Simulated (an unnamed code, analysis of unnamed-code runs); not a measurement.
**Migration in SrAl2S4 (Cccm): H transfer from S to S, charge +1**

How high is the barrier when H changes place in SrAl2S4 (Cccm)? The case: H transfer from S to S, charge +1, in a cell of 56 host atoms with 1 H put in.

Calculated with the unnamed code; plane-wave PAW DFT, PBEsol; nudged elastic band between two relaxed defect structures at fixed charge in a uniform background.

Most raw output is cut from this account.

## (1) Set-up

The cell holds 57 atoms: 8 Sr, 16 Al, 32 S and 1 H. Cell: a = 14.695 Å, b = 11.978 Å, c = 11.937 Å, α = 75.8°, β = 52.2°, γ = 52.0°. It derives from SrAl2S4 (space group Cccm). Nearest the centre at fractional (0.500, 0.500, 0.750): H57 at 0.34 Å, Al14 at 1.48 Å, Al12 at 1.48 Å, S48 at 1.72 Å, S54 at 1.72 Å, S28 at 3.33 Å, S30 at 3.33 Å, S32 at 3.48 Å. The cell carries charge +1.

The cell's shortest repeat is 11.8 Å.

## (2) Relaxation of the start point, charge +1

The ends come first: from an unrelaxed start the top is counted from too high an energy, and the barrier comes out too low. Small random displacements break the symmetry of the ideal sites, so that the defect can distort if it gains by it. The charge of +1 is set by the electron count, and a uniform background keeps the cell neutral.

qp1.start/input.yaml reads:

```yaml
crystal:
  lattice:
    - [0.0, 10.36681651, 10.41477529]
    - [5.9170856, 0.0, 10.41477529]
    - [5.9170856, 10.36681651, 0.0]
  atoms:
    - { symbol: Sr, position: [0.375, 0.875, 0.125] }
    - { symbol: Sr, position: [0.375, 0.875, 0.625] }
    - { symbol: Sr, position: [0.875, 0.375, 0.125] }
    - { symbol: Sr, position: [0.875, 0.375, 0.625] }
    - { symbol: Sr, position: [0.125, 0.625, 0.375] }
    - { symbol: Sr, position: [0.125, 0.625, 0.875] }
    - { symbol: Sr, position: [0.625, 0.125, 0.375] }
    - { symbol: Sr, position: [0.625, 0.125, 0.875] }
[... 45 atom lines left out ...]
    - { symbol: S, position: [0.41743095, 0.41743095, 0.83256905] }
    - { symbol: S, position: [0.91743095, 0.91743095, 0.33256905] }
    - { symbol: S, position: [0.91743095, 0.91743095, 0.83256905] }
    - { symbol: H, position: [0.483666, 0.483666, 0.766334] }
total_charge: 1
basis:
  ecutwfc: 420
  xc_grid: 2
hamiltonian:
  xc: pbesol
kpoints:
  mp_grid: { grid: [1, 1, 1] }
scf:
  occupations: { method: fixed }
  max_iter: 60
output:
  forces: true
relax:
  f_tol: 0.02
  max_steps: 70
  random_displacement: { amplitude: 0.03, seed: 7954 }
```

Launch:

```bash
$ dft run input.yaml --threads 4 --pin off --max-ram 7536MiB --backend cpu --events-out ev --progress --plain --runs-dir out
```

Wall time 52 s (4 threads of Arm Neoverse V2, shared host); peak memory 1.2 GiB.

Relaxation path:

| step | energy less that of the first step (eV) | largest force component (eV/Å) |
| --- | --- | --- |
| 1 | 0.0000 | 5.2883 |
| 2 | -1.2017 | 2.0750 |
| 3 | -1.5679 | 0.5060 |
| 4 | -1.7088 | 0.6586 |
| 5 | -1.8718 | 0.9304 |
| 6 | -2.0804 | 1.0663 |
| 7 | -2.3110 | 0.9841 |
| 8 | -2.5317 | 0.6948 |
| 9 | -2.7090 | 0.5524 |
| 10 | -2.8338 | 0.3711 |
| 11 | -2.9024 | 0.1417 |
| 12 | -2.9110 | 0.1150 |
| 13 | -2.9114 | 0.2920 |
| 14 | -2.9139 | 0.0134 |
| 15 | -2.9139 | 0.0133 |

The atoms that moved most (Å, from the sites as typed, ahead of the random displacement, the mean shift of all atoms taken out):

| atom | dx | dy | dz | length |
| --- | --- | --- | --- | --- |
| H57 | 0.189 | 1.522 | -0.829 | 1.743 |
| Al14 | 0.100 | -0.095 | 0.254 | 0.289 |
| Sr8 | -0.258 | 0.059 | -0.099 | 0.283 |
| S54 | 0.038 | 0.174 | 0.161 | 0.240 |
| Al12 | -0.066 | 0.020 | 0.185 | 0.197 |
| Sr6 | 0.132 | -0.090 | -0.048 | 0.167 |
| S48 | -0.013 | -0.051 | 0.119 | 0.130 |
| Sr2 | 0.001 | -0.090 | 0.059 | 0.107 |

Neighbours of H57 at the end:

| atom | distance (Å) |
| --- | --- |
| S54 | 1.411 |
| S32 | 2.221 |
| Al14 | 2.486 |
| Sr8 | 2.708 |
| Al12 | 2.728 |
| S25 | 3.132 |
| S28 | 3.306 |
| S48 | 3.400 |

This step gave:

```yaml
free_energy: -64750.2032 eV
largest_move_from_the_ideal_geometry_of_this_structure_a_common_shift_of_the_far_atoms_taken_out: 1.770 Å
```

The relaxation gained 2.914 eV and ended with a largest force component of 0.013 eV/Å.

## (3) Relaxation of the end point, charge +1

The end point is relaxed in the same cell and settings, so that the two energies compare.

qp1.end/input.yaml reads:

```yaml
crystal:
  lattice:
    - [0.0, 10.36681651, 10.41477529]
    - [5.9170856, 0.0, 10.41477529]
    - [5.9170856, 10.36681651, 0.0]
  atoms:
    - { symbol: Sr, position: [0.375, 0.875, 0.125] }
    - { symbol: Sr, position: [0.375, 0.875, 0.625] }
[... 5 atom lines left out ...]
    - { symbol: Sr, position: [0.625, 0.125, 0.875] }
[... 3 atom lines left out ...]
    - { symbol: Al, position: [0.61860937, 0.38139063, 0.61981371] }
[... 1 atom line left out ...]
    - { symbol: Al, position: [0.38139063, 0.61860937, 0.88018629] }
[... 10 atom lines left out ...]
    - { symbol: S, position: [0.32363617, 0.67636383, 0.09106716] }
    - { symbol: S, position: [0.32363617, 0.67636383, 0.59106716] }
[... 1 atom line left out ...]
    - { symbol: S, position: [0.82363617, 0.17636383, 0.59106716] }
[... 1 atom line left out ...]
    - { symbol: S, position: [0.17636383, 0.82363617, 0.90893284] }
    - { symbol: S, position: [0.67636383, 0.32363617, 0.40893284] }
    - { symbol: S, position: [0.67636383, 0.32363617, 0.90893284] }
[... 15 atom lines left out ...]
    - { symbol: S, position: [0.58256905, 0.58256905, 0.66743095] }
[... 5 atom lines left out ...]
    - { symbol: S, position: [0.41743095, 0.41743095, 0.83256905] }
[... 2 atom lines left out ...]
    - { symbol: H, position: [0.516334, 0.516334, 0.733666] }
total_charge: 1
basis:
  ecutwfc: 420
  xc_grid: 2
hamiltonian:
  xc: pbesol
kpoints:
  mp_grid: { grid: [1, 1, 1] }
scf:
  occupations: { method: fixed }
  max_iter: 60
output:
  forces: true
relax:
  f_tol: 0.02
  max_steps: 70
  random_displacement: { amplitude: 0.03, seed: 7954 }
```

Wall time 60 s (4 threads); peak memory 1.2 GiB; 3.8 min of CPU time.

Step by step:

| step | energy less that of the first step (eV) | largest force component (eV/Å) |
| --- | --- | --- |
| 1 | 0.0000 | 5.3838 |
| 2 | -1.3428 | 2.1723 |
| 3 | -1.7178 | 0.6020 |
| 4 | -1.8293 | 0.7027 |
| 5 | -1.9810 | 0.9020 |
| 6 | -2.1817 | 0.9868 |
| 7 | -2.4064 | 0.9447 |
| 8 | -2.6281 | 0.7275 |
| 9 | -2.8199 | 0.5963 |
| 10 | -2.9745 | 0.4073 |
| 11 | -3.0591 | 0.2176 |
| 12 | -3.0869 | 0.1850 |
| 13 | -3.0885 | 0.0866 |
| 14 | -3.0912 | 0.0754 |
| 15 | -3.0942 | 0.0283 |
| 16 | -3.0942 | 0.0468 |
| 17 | -3.0943 | 0.0176 |

The atoms that moved most (Å, from the sites as typed, ahead of the random displacement, the mean shift of all atoms taken out):

| atom | dx | dy | dz | length |
| --- | --- | --- | --- | --- |
| H57 | 0.198 | 1.519 | 0.833 | 1.744 |
| Al14 | 0.102 | -0.096 | -0.256 | 0.291 |
| Sr4 | -0.257 | 0.059 | 0.099 | 0.282 |
| S48 | 0.038 | 0.173 | -0.159 | 0.239 |
| Al12 | -0.063 | 0.020 | -0.184 | 0.195 |
| Sr2 | 0.131 | -0.088 | 0.046 | 0.164 |
| S54 | -0.012 | -0.049 | -0.120 | 0.130 |
| Sr6 | 0.000 | -0.092 | -0.059 | 0.109 |

Neighbours of H57 at the end:

| atom | distance (Å) |
| --- | --- |
| S48 | 1.410 |
| S32 | 2.224 |
| Al14 | 2.485 |
| Sr4 | 2.713 |
| Al12 | 2.732 |
| S25 | 3.125 |
| S28 | 3.313 |
| S54 | 3.404 |

Read from the output:

```
free energy                                                                                       : -64750.2034 eV
largest move from the ideal geometry of this structure, a common shift of the far atoms taken out : 1.770 Å
```

The relaxation gained 3.094 eV and ended with a largest force component of 0.018 eV/Å. The end lies within 1 meV of the start.

## (4) Nudged elastic band, charge +1

5 movable images are laid between the ends on a pair-potential path, which keeps atoms from colliding in the first guess. Each image feels the true force across the path and a spring force along it. The highest image is set to climb to the top of the path.

This step: plane-wave PAW DFT, PBEsol; nudged elastic band between two relaxed defect structures at fixed charge in a uniform background.

qp1.neb/input.yaml reads:

```yaml
crystal:
  lattice:
    - [0.0, 10.36681651, 10.41477529]
    - [5.9170856, 0.0, 10.41477529]
    - [5.9170856, 10.36681651, 0.0]
  atoms:
    - { symbol: Sr, position: [0.3703644, 0.87993745, 0.12632909] }
    - { symbol: Sr, position: [0.37319589, 0.8826177, 0.61782374] }
    - { symbol: Sr, position: [0.87474482, 0.37611104, 0.12197097] }
    - { symbol: Sr, position: [0.87950247, 0.37633436, 0.62111688] }
    - { symbol: Sr, position: [0.12276814, 0.62790273, 0.3746356] }
    - { symbol: Sr, position: [0.10693121, 0.63860586, 0.88409814] }
    - { symbol: Sr, position: [0.62406179, 0.12582374, 0.37124432] }
    - { symbol: Sr, position: [0.64467447, 0.09597568, 0.86074988] }
    - { symbol: Al, position: [0.11461265, 0.88714252, 0.11861349] }
    - { symbol: Al, position: [0.1198645, 0.88061007, 0.61828987] }
    - { symbol: Al, position: [0.61362106, 0.3847143, 0.11998719] }
    - { symbol: Al, position: [0.63377097, 0.38412143, 0.60629385] }
    - { symbol: Al, position: [0.38071405, 0.61795698, 0.38063075] }
    - { symbol: Al, position: [0.38031406, 0.6442059, 0.87179163] }
    - { symbol: Al, position: [0.88102757, 0.12035518, 0.37744084] }
    - { symbol: Al, position: [0.87843246, 0.12065084, 0.87899922] }
    - { symbol: Al, position: [0.36922221, 0.133452, 0.36420917] }
    - { symbol: Al, position: [0.36861857, 0.1321809, 0.86627914] }
    - { symbol: Al, position: [0.86977304, 0.63202069, 0.36605688] }
    - { symbol: Al, position: [0.86888881, 0.62730524, 0.8685765] }
    - { symbol: Al, position: [0.13083715, 0.37099624, 0.12890825] }
    - { symbol: Al, position: [0.130571, 0.37173318, 0.62829185] }
    - { symbol: Al, position: [0.62628218, 0.86970708, 0.13173319] }
    - { symbol: Al, position: [0.62874249, 0.87208475, 0.62792608] }
    - { symbol: S, position: [0.32213972, 0.68252502, 0.08702882] }
    - { symbol: S, position: [0.32249856, 0.67426153, 0.59337588] }
    - { symbol: S, position: [0.81955575, 0.18006404, 0.089398] }
    - { symbol: S, position: [0.82786781, 0.1764654, 0.58691837] }
    - { symbol: S, position: [0.17630662, 0.82344398, 0.40857176] }
    - { symbol: S, position: [0.17220542, 0.83184177, 0.90538066] }
    - { symbol: S, position: [0.67368602, 0.32702128, 0.40957806] }
    - { symbol: S, position: [0.67078909, 0.32548374, 0.90821756] }
    - { symbol: S, position: [0.34372466, 0.16084404, 0.06829424] }
    - { symbol: S, position: [0.34200838, 0.16107885, 0.56865804] }
    - { symbol: S, position: [0.83663143, 0.65947876, 0.07532759] }
    - { symbol: S, position: [0.83987697, 0.66234613, 0.5713303] }
    - { symbol: S, position: [0.15824424, 0.34484577, 0.42337281] }
    - { symbol: S, position: [0.16000979, 0.34574835, 0.9227087] }
    - { symbol: S, position: [0.65956483, 0.84288164, 0.42185055] }
    - { symbol: S, position: [0.65681988, 0.83536669, 0.92648976] }
    - { symbol: S, position: [0.41165502, 0.92238579, 0.33253696] }
    - { symbol: S, position: [0.41535853, 0.92028975, 0.8292579] }
    - { symbol: S, position: [0.91813494, 0.41854751, 0.33019523] }
    - { symbol: S, position: [0.92010955, 0.4137317, 0.82954503] }
    - { symbol: S, position: [0.08032591, 0.08694588, 0.16492007] }
    - { symbol: S, position: [0.07945826, 0.08437525, 0.66697738] }
    - { symbol: S, position: [0.5801545, 0.58385422, 0.16682467] }
    - { symbol: S, position: [0.58669235, 0.59001548, 0.6581081] }
    - { symbol: S, position: [0.08317501, 0.58423921, 0.16437243] }
    - { symbol: S, position: [0.07878858, 0.58579249, 0.66870275] }
    - { symbol: S, position: [0.58346878, 0.08113306, 0.16138709] }
    - { symbol: S, position: [0.58129744, 0.08510371, 0.66479037] }
    - { symbol: S, position: [0.41439027, 0.41873359, 0.33229739] }
    - { symbol: S, position: [0.43016783, 0.42033077, 0.83633924] }
    - { symbol: S, position: [0.91580187, 0.92031762, 0.33047194] }
    - { symbol: S, position: [0.91749779, 0.91739322, 0.83127117] }
    - { symbol: H, position: [0.50112577, 0.38679311, 0.89538842] }
total_charge: 1
basis:
  ecutwfc: 420
  xc_grid: 2
hamiltonian:
  xc: pbesol
kpoints:
  mp_grid: { grid: [1, 1, 1] }
scf:
  occupations: { method: fixed }
  max_iter: 60
output:
  forces: true
neb:
  images: 5
  f_tol: 0.05
  climbing: true
  initial_path: idpp
  max_iterations: 45
  order_check: true
  final_atoms:
    - { symbol: Sr, position: [0.37197753, 0.87718599, 0.12539328] }
    - { symbol: Sr, position: [0.36125114, 0.89275398, 0.62990712] }
[... 1 atom line left out ...]
    - { symbol: Sr, position: [0.90367004, 0.3554246, 0.6016702] }
[... 7 atom lines left out ...]
    - { symbol: Al, position: [0.61543168, 0.36649404, 0.62455734] }
[... 1 atom line left out ...]
    - { symbol: Al, position: [0.35522276, 0.61979609, 0.89668182] }
[... 10 atom lines left out ...]
    - { symbol: S, position: [0.31727663, 0.67781623, 0.091847] }
    - { symbol: S, position: [0.32552143, 0.67736889, 0.59015951] }
[... 1 atom line left out ...]
    - { symbol: S, position: [0.82312617, 0.17243211, 0.59161062] }
[... 1 atom line left out ...]
    - { symbol: S, position: [0.16756187, 0.82789838, 0.9099692] }
    - { symbol: S, position: [0.67272971, 0.32632571, 0.4106112] }
    - { symbol: S, position: [0.6742156, 0.3292212, 0.90434983] }
[... 15 atom lines left out ...]
    - { symbol: S, position: [0.57938218, 0.5700201, 0.68695377] }
[... 5 atom lines left out ...]
    - { symbol: S, position: [0.40965381, 0.41325579, 0.83519979] }
[... 2 atom lines left out ...]
    - { symbol: H, position: [0.61225713, 0.49998179, 0.78392006] }
```

The job ended after 11 min (4 threads; peak memory 4.4 GiB; 31 min of CPU time).

The path, image by image:

| image | path (Å) | energy (eV) | H57: x, y, z (Å) |
| --- | --- | --- | --- |
| 0 | 0.000 | 0.0000 | 7.587, 14.477, 9.247 |
| 1 | 0.782 | 0.1122 | 7.463, 15.045, 9.617 |
| 2 | 1.567 | 0.0220 | 7.584, 15.440, 9.846 |
| 3 | 2.353 | 0.2220 | 7.543, 15.166, 10.413 |
| 4 | 3.142 | 0.0216 | 7.585, 15.441, 10.982 |
| 5 | 3.931 | 0.1126 | 7.463, 15.042, 11.210 |
| 6 | 4.716 | -0.0002 | 7.597, 14.474, 11.584 |

Read from the output:

- free energy: -64749.9811 eV
- barrier forward: 0.2220 eV
- barrier backward: 0.2222 eV
- end less start: -1.93e-4 eV
- hop length: 2.336 Å

Track of the atom that was set to move:

| image | x (Å) | y (Å) | z (Å) | nearest neighbour | distance (Å) |
| --- | --- | --- | --- | --- | --- |
| 0 | 7.587 | 14.48 | 9.247 | S | 1.411 |
| 1 | 7.463 | 15.04 | 9.617 | S | 1.524 |
| 2 | 7.584 | 15.44 | 9.846 | S | 1.377 |
| 3 | 7.543 | 15.17 | 10.41 | S | 1.377 |
| 4 | 7.585 | 15.44 | 10.98 | S | 1.377 |
| 5 | 7.463 | 15.04 | 11.21 | S | 1.527 |
| 6 | 7.597 | 14.47 | 11.58 | S | 1.41 |

The band met its tolerance of 0.05 eV/Å after 15 iterations, with image 3 on top (the start counts as 0). H57, which moves farthest between the ends, has 1 S at 1.41 Å nearest at the start and 1 S at 1.38 Å at the top. The path has 3 maxima, and only the highest was climbed; it lies 0.20 eV above the dip at image 2.

## (5) Single point at the start point, PBEsol, denser k-mesh

Three single points on a mesh of more k-points (start, top, end) test the sampling. The start is shown; top and end are run alike.

This step: plane-wave PAW DFT, PBEsol; single point of a defect supercell on a structure of the PBEsol path.

qp1.start.mesh/input.yaml reads:

```yaml
crystal:
  lattice:
    - [0.0, 10.36681651, 10.41477529]
    - [5.9170856, 0.0, 10.41477529]
    - [5.9170856, 10.36681651, 0.0]
  atoms:
    - { symbol: Sr, position: [0.3703644, 0.87993745, 0.12632909] }
    - { symbol: Sr, position: [0.37319589, 0.8826177, 0.61782374] }
[... 1 atom line left out ...]
    - { symbol: Sr, position: [0.87950247, 0.37633436, 0.62111688] }
[... 7 atom lines left out ...]
    - { symbol: Al, position: [0.63377097, 0.38412143, 0.60629385] }
[... 1 atom line left out ...]
    - { symbol: Al, position: [0.38031406, 0.6442059, 0.87179163] }
[... 10 atom lines left out ...]
    - { symbol: S, position: [0.32213972, 0.68252502, 0.08702882] }
    - { symbol: S, position: [0.32249856, 0.67426153, 0.59337588] }
[... 1 atom line left out ...]
    - { symbol: S, position: [0.82786781, 0.1764654, 0.58691837] }
[... 1 atom line left out ...]
    - { symbol: S, position: [0.17220542, 0.83184177, 0.90538066] }
    - { symbol: S, position: [0.67368602, 0.32702128, 0.40957806] }
    - { symbol: S, position: [0.67078909, 0.32548374, 0.90821756] }
[... 15 atom lines left out ...]
    - { symbol: S, position: [0.58669235, 0.59001548, 0.6581081] }
[... 5 atom lines left out ...]
    - { symbol: S, position: [0.43016783, 0.42033077, 0.83633924] }
[... 2 atom lines left out ...]
    - { symbol: H, position: [0.50112577, 0.38679311, 0.89538842] }
total_charge: 1
basis:
  ecutwfc: 420
  xc_grid: 2
hamiltonian:
  xc: pbesol
kpoints:
  mp_grid: { grid: [2, 2, 2], shift: [0.5, 0.5, 0.5] }
scf:
  occupations: { method: fixed }
  max_iter: 60
output:
  forces: true
  eigenvalues: true
checkpoint:
  write: "../qp1.start.mesh.run"
  compress: false
  write_wavefunctions: false
  write_every: 100000
```

Wall time 39 s (4 threads); peak memory 4.7 GiB; 2.5 min of CPU time.

This step gave:

```
free energy : -64750.4632 eV
```

## (6) Barrier from single points, PBEsol, denser k-mesh

Analysis of the runs above: barrier from PBEsol single points on the PBEsol path.

It gives:

```
barrier forward  : 0.2151 eV
barrier backward : 0.2153 eV
end less start   : -1.90e-4 eV
```

This gives 0.215 eV against the band's 0.222 eV (backward 0.215 against 0.222 eV), so the sampling was enough for this path.

## (7) Single point at the start point, HSE06

A whole band with exact exchange would cost too much, so three single points on the path found stand in. The start is shown; top and end are run alike.

This step: plane-wave PAW DFT, HSE06; single point of a defect supercell on a structure of the PBEsol path.

qp1.start.hse06/input.yaml, as its differences from qp1.start.mesh/input.yaml of step 5:

```diff
@@ -34,5 +34,5 @@
 hamiltonian:
-  xc: pbesol
+  xc: hse06
 kpoints:
-  mp_grid: { grid: [2, 2, 2], shift: [0.5, 0.5, 0.5] }
+  mp_grid: { grid: [1, 1, 1] }
 scf:
@@ -44,3 +44,3 @@
 checkpoint:
-  write: "../qp1.start.mesh.run"
+  write: "../qp1.start.hse06.run"
   compress: false
```

The job ended after 79 s (4 threads; peak memory 2.4 GiB).

Numbers from this step:

```
free energy : -65971.6636 eV
```

## (8) Barrier from single points, HSE06

Analysis of the runs above: barrier from HSE06 single points on the PBEsol path.

It gives:

- barrier forward: 0.2015 eV
- barrier backward: 0.2026 eV
- end less start: -0.001054 eV

This gives 0.202 eV against the band's 0.222 eV.

## (9) Results

```json
{"barrier forward": "0.22 eV (in doubt, see below)", "barrier backward": "0.22 eV", "end less start": "0.00 eV", "hop length": "2.34 Å", "band iterations, as the log counts them": "15", "barrier from single points, PBEsol, denser k-mesh": "0.22 eV (in doubt, see below)", "barrier from single points, HSE06": "0.20 eV (in doubt, see below)"}
```

**Reading.** The top of the band lies 0.22 eV above the start and 0.22 eV above the end, which are alike in energy and neighbours. The path has 3 maxima, and only the highest was climbed; it lies 0.20 eV above the dip at image 2. For hydrogen, zero-point energy and tunnelling change the rate much, so no rate follows from this barrier alone. Across functionals on this path (PBEsol 0.222 and HSE06 0.202 eV) the forward values spread by 0.020 eV. No image-charge correction is applied; it largely cancels along a path if the charge stays localised alike.

[Logs are printed without paths, hosts, clocks, repeated set-up lines and the standing remarks that a program may print on its own settings, such as how far it seeks lower states.]

[Hosts, paths, dates, database ids (printed as entryN), source tags and the programs' standing remarks are cut or masked in the printed files.]
